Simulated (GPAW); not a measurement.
**I K ELNES/XANES of AgI (Fm-3m) from DFT**

What does one-electron theory with a core hole give for the I K edge of AgI (Fm-3m)?

Main program and level: GPAW 26.7.0; X-ray absorption from dipole matrix elements to empty bands, plane-wave PAW LDA.

### 1. The starting structure

Symmetry: Fm-3m, No. 225, cubic system. The conventional cell has a = 6.067 Å, b = 6.067 Å, c = 6.067 Å, α = 90.00°, β = 90.00°, γ = 90.00°. Nearest to I lie 6 Ag at 3.03 Å. Nearest to Ag lie 6 I at 3.03 Å. Farther neighbours and most contacts between anions are not listed.

Structure file:

```cif
data_structure
_symmetry_space_group_name_H-M 'P 1'
_symmetry_Int_Tables_number 1
_cell_length_a 4.2900
_cell_length_b 4.2900
_cell_length_c 4.2900
_cell_angle_alpha 60.000
_cell_angle_beta 60.000
_cell_angle_gamma 60.000
_cell_volume 55.83
loop_
_atom_site_label
_atom_site_type_symbol
_atom_site_fract_x
_atom_site_fract_y
_atom_site_fract_z
_atom_site_occupancy
I1 I 0.50000 0.50000 0.50000 1
Ag2 Ag 0.00000 0.00000 0.00000 1
```

### 2. Ground state of the crystal

The ground state comes first: it tells whether the system has a gap, which decides how the excited electron is treated.

scf.py

```python
import numpy as np
from ase import Atoms
from ase.parallel import parprint, paropen
from gpaw import GPAW, PW, FermiDirac, Mixer, MixerDif, setup_paths
from gpaw.test import gen
setup_paths.insert(0, '.')
gen('I', name='nch1s', xcname='LDA', corehole=(1, 0, 0), write_xml=True)
from gpaw.mpi import world
world.barrier()

atoms = Atoms('IAg',
    cell=[[0, 3.0335, 3.0335],
     [3.0335, 0, 3.0335],
     [3.0335, 3.0335, 0]],
    scaled_positions=[[0.5, 0.5, 0.5],
     [0, 0, 0]],
    pbc=True)
atoms.calc = calc = GPAW(legacy_gpaw=True, mode=PW(430, force_complex_dtype=True), xc='LDA', setups={0: 'nch1s'},
    kpts={'size': (7, 7, 7), 'gamma': True}, occupations=FermiDirac(0.05),
    charge=0, mixer=Mixer(0.1, 5, 50), maxiter=150,
    convergence={'density': 0.0001, 'eigenstates': 1e-6}, txt='scf.txt')
energy = atoms.get_potential_energy() + calc.get_reference_energy()
ef = calc.get_fermi_level()
out = dict(energy=energy, fermi=ef, forces=atoms.get_forces().tolist())
parprint(f'all-electron energy {energy:.4f} eV, Fermi level {ef:.4f} eV')
ev = np.array([[calc.get_eigenvalues(k, s) for k in range(len(calc.get_ibz_k_points()))] for s in range(calc.get_number_of_spins())])
out['homo'], out['lumo'], out['counts'] = ev[ev < ef].max(), ev[ev > ef].min(), sorted(set((ev < ef).sum((0, 2)).tolist()))
out['filled'] = (ev[:, 0] < ef).sum(1).tolist()
import json
with paropen('out.json', 'w') as f:
    json.dump(out, f)
```

Launch:

```console
$ OMP_NUM_THREADS=1 mpirun -n 4 gpaw python scf.py
```

Numbers of over 12 decimals in the logs are rounded to 6 here.

Log:

```text
Input parameters:
  convergence: {density: 0.0001,
                eigenstates: 1e-06}
  kpts: {gamma: True,
         size: (7, 7, 7)}
  maxiter: 150
  mixer: {backend: pulay,
          beta: 0.1,
          method: separate,
          nmaxold: 5,
          weight: 50}
  mode: {ecut: 430.0,
         force_complex_dtype: True,
         name: pw}
  occupations: {fixmagmom: False,
                name: fermi-dirac,
                width: 0.05}
  setups: {0: nch1s}

Initialize ...

[... PAW data sets ...]

Reference energy: -337848.017478  # eV

Spin-paired calculation

[... convergence settings ...]
Symmetries present (total): 48
  [... symmetry matrices ...]

343 k-points: 7 x 7 x 7 Monkhorst-Pack grid
20 k-points in the irreducible part of the Brillouin zone
       k-points in crystal coordinates                weights
   0:     0.00000000    0.00000000    0.00000000          1/343
   1:     0.14285714    0.14285714    0.00000000          6/343
   2:     0.14285714    0.14285714    0.14285714          8/343
   3:     0.28571429    0.14285714    0.14285714         12/343
   4:     0.28571429    0.28571429    0.00000000          6/343
   5:     0.28571429    0.28571429    0.14285714         24/343
   6:     0.28571429    0.28571429    0.28571429          8/343
   7:     0.42857143   -0.28571429   -0.28571429         12/343
   8:     0.42857143    0.28571429   -0.42857143         48/343
   9:     0.42857143    0.28571429   -0.28571429         24/343
          ...
  19:     0.42857143    0.42857143    0.42857143          8/343

Wave functions: Plane wave expansion
  Cutoff energy: 430.000 eV
  Number of coefficients (min, max): 1122, 1150
  Pulay-stress correction: 0.000000 eV/Ang^3 (de/decut=0.000000)
  Using FFTW library
  Wavefunction extrapolation:
    Improved wavefunction reuse through dual PAW basis

Occupation numbers: Fermi-Dirac:
  width: 0.0500  # eV

Eigensolver
   Davidson(niter=2)

Densities:
  Coarse grid: 21*21*21 grid
  Fine grid: 42*42*42 grid
  Total Charge: 0.000000

Density mixing:
  Method: separate
  Backend: pulay
  Linear mixing parameter: 0.1
  old densities: 5
  Width of damping distribution: 1.1
  Damping of long wavelength oscillations: 50

[... Hamiltonian set-up ...]
Number of atoms: 2
Number of atomic orbitals: 16
Number of bands in calculation: 16
Number of valence electrons: 24
Bands to converge: occupied

... initialized

Initializing position-dependent things.

Density initialized from atomic densities
Creating initial wave functions:
  16 bands from LCAO basis set

                I

       Ag

Atomic positions and initial magnetic moments

Positions:
   0 I      3.033500    3.033500    3.033500    ( 0.0000,  0.0000,  0.0000)
   1 Ag     0.000000    0.000000    0.000000    ( 0.0000,  0.0000,  0.0000)

Unit cell:
           periodic     x           y           z      points  spacing
  1. axis:    yes    0.000000    3.033500    3.033500    21     0.1668
  2. axis:    yes    3.033500    0.000000    3.033500    21     0.1668
  3. axis:    yes    3.033500    3.033500    0.000000    21     0.1668

  Lengths:   4.290017   4.290017   4.290017
  Angles:   60.000000  60.000000  60.000000

Effective grid spacing dv^(1/3) = 0.1820

iter:   1    -6.165274
iter:   2    -6.126656   -2.45  -1.75
iter:   3    -6.080928   -2.24  -1.81
iter:   4    -6.083696   -3.79  -1.98
iter:   5    -6.081619c  -3.55  -1.99
iter:   6    -6.077872c  -3.82  -2.67
iter:   7    -6.076803c  -3.82  -2.94
iter:   8    -6.076872c  -5.03  -3.52
iter:   9    -6.076804c  -4.88  -3.56
iter:  10    -6.076797c  -6.56c -4.14c

Converged after 10 iterations.

Dipole moment: (0.000000, 0.000000, 0.000000) |e|*Ang

Energy contributions relative to reference atoms: (reference = -337848.017478)

Kinetic:         +3.523147
Potential:       -3.736570
External:        +0.000000
XC:              -5.920538
Entropy (-ST):   -0.000115
Local:           +0.057221
SIC:             +0.000000
--------------------------
Free energy:     -6.076854
Extrapolated:    -6.076797

Showing only first 2 kpts
 Kpt  Band  Eigenvalues  Occupancy
  0    10      3.31389    2.00000
  0    11      3.31389    2.00000
  0    12      5.51136    0.00023
  0    13     12.91522    0.00000

  1    10      3.21852    2.00000
  1    11      3.21852    2.00000
  1    12      7.07242    0.00000
  1    13     11.20746    0.00000

Fermi level: 5.05741

Gap: 0.635 eV
Transition (v -> c):
  (s=0, k=12, n=11, [0.43, 0.29, 0.29]) -> (s=0, k=16, n=12, [0.43, 0.43, 0.00])
Direct/indirect transitions are different
Direct gap: 2.197 eV
Transition at: (s=0, k=0, n=11, [0.00, 0.00, 0.00])

Forces in eV/Ang:
  0 I    -0.00000    0.00000    0.00000
  1 Ag    0.00000   -0.00000   -0.00000
Scalar-relativistic atomic LDA calculation for I (Iodine, Z=53)
Core hole in 1s state (1s occupation: 2.0)
750 radial gridpoints.
|------------------------------------------------|
|------------------------------------------------|
[... the atom generator's iteration count ...]

Energy contributions:
-------------------------
Kinetic:    +7449.955612
XC:          -175.139014
Potential: -14381.528657
-------------------------
Total:      -7106.712060

state      eigenvalue         ekin         rmax
-----------------------------------------------
1s^2.0 : -1209.139615  1543.035640        0.018
2s^2.0 :  -186.928855   323.216333        0.099
2p^6.0 :  -168.047964   304.619507        0.079
3s^2.0 :   -37.712101    93.981618        0.286
3p^6.0 :   -31.567703    87.105136        0.280
3d^10.0:   -22.279455    79.604171        0.232
4s^2.0 :    -6.613382    26.829787        0.681
4p^6.0 :    -4.680349    23.091242        0.715
4d^10.0:    -1.849952    16.785462        0.778
5s^2.0 :    -0.647743     4.526909        1.696
5p^5.0 :    -0.266097     2.796681        2.019
-----------------------------------------------
(units: Bohr and Hartree)

Generating PAW setup
Kinetic energy of the core from tauc = 7665.929858056125
Cutoffs:
rc(s)=2.200
rc(p)=2.200
rc(d)=2.200
rc(vbar)=1.980
rc(comp)=2.200
rc(nct)=2.200

Kinetic energy of the core states: 7426.918390
Charge: 0.0
Core electrons: 46.0
Valence electrons: 7.0
Pseudo-core charge: 1.967241
Shape function alpha=2.066
Pseudo-electron charge 9.858615
state    eigenvalue         norm
--------------------------------
5s(2) :    -0.647743     1.314114
*s    :     0.352257
5p(5) :    -0.266097     1.052629
*p    :     0.733903
*d    :     0.000000
--------------------------------

Diagonalizing with gridspacing h=0.050

state   all-electron     PAW
-------------------------------
5s:      -0.647743    -0.648146
5p:      -0.266097    -0.266411
*d:                    0.036048
*f:                    0.073074
-------------------------------
all-electron energy -337854.0943 eV, Fermi level 5.0574 eV
```

It took 5.1 s on 4 MPI ranks of Intel Xeon Platinum 8375C at 2.90GHz (Ice Lake), shared host; peak memory 0.17 GiB; 20 s of CPU time.

The mesh shows a gap of 0.63 eV, so the hole is first treated in a charged cell, without the excited electron.

### 3. Spectrum without a core hole, 

This cheap baseline ignores the attraction of the hole: it shows the absorber's empty states as they are in the ground state. The data set with a hole of occupation 0 only carries the core orbital.

xas.py

```python
import numpy as np
from ase import Atoms
from ase.parallel import parprint, paropen
from gpaw import GPAW, PW, FermiDirac, Mixer, MixerDif, setup_paths
from gpaw.test import gen
setup_paths.insert(0, '.')
gen('I', name='nch1s', xcname='LDA', corehole=(1, 0, 0), write_xml=True)
from gpaw.mpi import world
world.barrier()

atoms = Atoms('IAg',
    cell=[[0, 3.0335, 3.0335],
     [3.0335, 0, 3.0335],
     [3.0335, 3.0335, 0]],
    scaled_positions=[[0.5, 0.5, 0.5],
     [0, 0, 0]],
    pbc=True)
atoms.calc = calc = GPAW(legacy_gpaw=True, mode=PW(430, force_complex_dtype=True), xc='LDA', setups={0: 'nch1s'},
    kpts={'size': (7, 7, 7), 'gamma': True}, occupations=FermiDirac(0.02),
    charge=0, mixer=Mixer(0.1, 5, 50), maxiter=150,
    convergence={'density': 0.0001, 'eigenstates': 1e-6}, txt='scf.txt')
energy = atoms.get_potential_energy() + calc.get_reference_energy()
ef = calc.get_fermi_level()
out = dict(energy=energy, fermi=ef, forces=atoms.get_forces().tolist())
parprint(f'all-electron energy {energy:.4f} eV, Fermi level {ef:.4f} eV')
ev = np.array([[calc.get_eigenvalues(k, s) for k in range(len(calc.get_ibz_k_points()))] for s in range(calc.get_number_of_spins())])
out['homo'], out['lumo'], out['counts'] = ev[ev < ef].max(), ev[ev > ef].min(), sorted(set((ev < ef).sum((0, 2)).tolist()))
out['filled'] = (ev[:, 0] < ef).sum(1).tolist()

from ase.units import Ha
from gpaw.xas import dipole_matrix_elements
nb = int(calc.get_number_of_electrons() / 2) + 37
top = nb
nscf = calc.fixed_density(kpts={'size': (5, 5, 5), 'gamma': True},
    convergence={'eigenstates': 1.0}, txt='nscf.txt')
nscf.diagonalize_full_hamiltonian(nbands=nb)
cell = atoms.cell.array
ops = [cell.T @ U.T @ np.linalg.inv(cell.T) for U in nscf.wfs.kd.symmetry.op_scc]
filled = [12]  # bands filled in the ground state, by spin
E = np.arange(-25, 34, 0.1)
fwhm = np.interp(E, [4, 25], [10.6, 10.6])
Y, X, zero, highest = 0, 0, 1e9, 1e9
for spin in range(nscf.get_number_of_spins()):
    wfs = nscf.wfs
    mine = wfs.bd.get_slice()  # this rank's bands
    A = dipole_matrix_elements(wfs.setups[0])
    eps = np.zeros((wfs.kd.nibzkpts, nb))
    d = np.zeros((3, A.shape[1], wfs.kd.nibzkpts, nb), complex)
    for kpt in wfs.kpt_u:
        if kpt.s == spin and 0 in kpt.P_ani:
            eps[kpt.k, mine] = kpt.eps_n * Ha
            d[:, :, kpt.k, mine] = (kpt.weight * wfs.nspins / 2) ** 0.5 * np.inner(A, kpt.P_ani[0])
    world.sum(eps)
    world.sum(d)
    T = np.einsum('amkn,bmkn->abkn', d, d.conj()).real
    T = sum(np.einsum('ai,ijkn,bj->abkn', R, T, R) for R in ops) / len(ops)
    empty = np.ones_like(eps, bool) & (np.arange(nb) >= filled[spin])
    zero, highest = min(zero, eps[empty].min()), min(highest, eps[:, top - 1].min())
    lines = [(eps, T, empty)] if spin == 0 else lines + [(eps, T, empty)]
for eps, T, empty in lines:
    f = np.einsum('aakn->akn', T).reshape(3, -1)
    x = eps.ravel() - zero
    w = np.interp(x, E, fwhm) / 2.35482
    g = np.exp(-0.5 * ((E[:, None] - x) / w) ** 2) / (w * (2 * np.pi) ** 0.5)
    Y = Y + (f * empty.ravel()) @ g.T
    X = X + (f * ~empty.ravel()) @ g.T
out.update(E=E.round(2).tolist(), xas=Y.tolist(), xes=X.tolist(), zero=zero, valid=highest - zero, nk=len(eps), nb=nb)
for i in range(0, len(E), 10):
    parprint(f'{E[i]:7.2f}', *(f'{v:10.3e}' for v in Y[:, i]))
import json
with paropen('out.json', 'w') as f:
    json.dump(out, f)
```

Launch:

```console
$ OMP_NUM_THREADS=1 mpirun -n 4 gpaw python xas.py
```

Log:

```text
Input parameters:
  convergence: {density: 0.0001,
                eigenstates: 1e-06}
  kpts: {gamma: True,
         size: (7, 7, 7)}
  maxiter: 150
  mixer: {backend: pulay,
          beta: 0.1,
          method: separate,
          nmaxold: 5,
          weight: 50}
  mode: {ecut: 430.0,
         force_complex_dtype: True,
         name: pw}
  occupations: {fixmagmom: False,
                name: fermi-dirac,
[...]
--------------------------
Free energy:     -6.064671
Extrapolated:    -6.064671

Showing only first 2 kpts
 Kpt  Band  Eigenvalues  Occupancy
[...]
1    12      7.68386    0.00000
  1    13     10.37073    0.00000

Fermi level: 5.02873

Gap: 0.853 eV
Transition (v -> c):
  (s=0, k=4, n=11, [0.40, 0.20, 0.20]) -> (s=0, k=0, n=12, [0.00, 0.00, 0.00])
Direct/indirect transitions are different
Direct gap: 2.197 eV
Transition at: (s=0, k=0, n=11, [0.00, 0.00, 0.00])

Errorcode: 42
[key lines of the parts left out:]
Converged after 3 iterations.
Dipole moment: (0.000000, 0.000000, 0.000000) |e|*Ang
```

The job ended after 15 s (4 MPI ranks; peak memory 0.18 GiB).

The run ended with an error.

The program stopped, so this step gives no result.

### 4. Supercell without a hole, the energy reference

The photon energy needs a difference of total energies, so the cell and mesh of the coming hole run are first run without a hole.

scf.py: that of step 2 with these lines changed.

```diff
@@ -10,11 +10,17 @@
 
-atoms = Atoms('IAg',
-    cell=[[0, 3.0335, 3.0335],
-     [3.0335, 0, 3.0335],
-     [3.0335, 3.0335, 0]],
+atoms = Atoms('I4Ag4',
+    cell=[[0, 0, 6.067],
+     [6.067, 0, 0],
+     [0, 6.067, 0]],
     scaled_positions=[[0.5, 0.5, 0.5],
-     [0, 0, 0]],
+     [0.5, 0, 0],
+     [0, 0, 0.5],
+     [0, 0.5, 0],
+     [0, 0, 0],
+     [0, 0.5, 0.5],
+     [0.5, 0.5, 0],
+     [0.5, 0, 0.5]],
     pbc=True)
 atoms.calc = calc = GPAW(legacy_gpaw=True, mode=PW(430, force_complex_dtype=True), xc='LDA', setups={0: 'nch1s'},
-    kpts={'size': (7, 7, 7), 'gamma': True}, occupations=FermiDirac(0.05),
+    kpts={'size': (3, 3, 3), 'gamma': True}, occupations=FermiDirac(0.02),
     charge=0, mixer=Mixer(0.1, 5, 50), maxiter=150,
```

Launch:

```console
$ OMP_NUM_THREADS=1 mpirun -n 4 gpaw python scf.py
```

Log:

```text
Input parameters:
  convergence: {density: 0.0001,
                eigenstates: 1e-06}
  kpts: {gamma: True,
         size: (3, 3, 3)}
  maxiter: 150
  mixer: {backend: pulay,
          beta: 0.1,
          method: separate,
          nmaxold: 5,
          weight: 50}
  mode: {ecut: 430.0,
         force_complex_dtype: True,
         name: pw}
  occupations: {fixmagmom: False,
                name: fermi-dirac,
[...]
5s(2) :    -0.647743     1.314114
*s    :     0.352257
5p(5) :    -0.266097     1.052629
*p    :     0.733903
*d    :     0.000000
--------------------------------

Diagonalizing with gridspacing h=0.050

state   all-electron     PAW
-------------------------------
5s:      -0.647743    -0.648146
5p:      -0.266097    -0.266411
*d:                    0.036048
*f:                    0.073074
-------------------------------
all-electron energy -1351416.3680 eV, Fermi level 4.8259 eV
[key lines of the parts left out:]
Converged after 10 iterations.
Dipole moment: (0.000000, 0.000000, 0.000000) |e|*Ang
Free energy:    -24.298042
Fermi level: 4.82590
```

Wall time 8.1 s (4 MPI ranks); peak memory 0.24 GiB; 32 s of CPU time.

Reference energy: -1351416.368 eV with the cores included.

(Continued in part 2 of 2.)

[Banner, clock and machine lines of the logs are left out without a mark of their own.]

[Logs are printed without paths, hosts, clocks, repeated set-up lines and the standing remarks that a program may print on its own settings, such as how far it seeks lower states.]

[Hosts, paths, dates, database ids (printed as entryN), source tags and the programs' standing remarks are cut or masked in the printed files.]

[Lists of maxima count a maximum above −3 eV only where it reaches 4 % of the highest in the window and stands out from its surroundings by 2 % of it (1.5 % where it reaches 55 %); shoulders and weaker maxima are passed over, and of the rest the first, up to two pre-edge ones and the few strongest are named.]
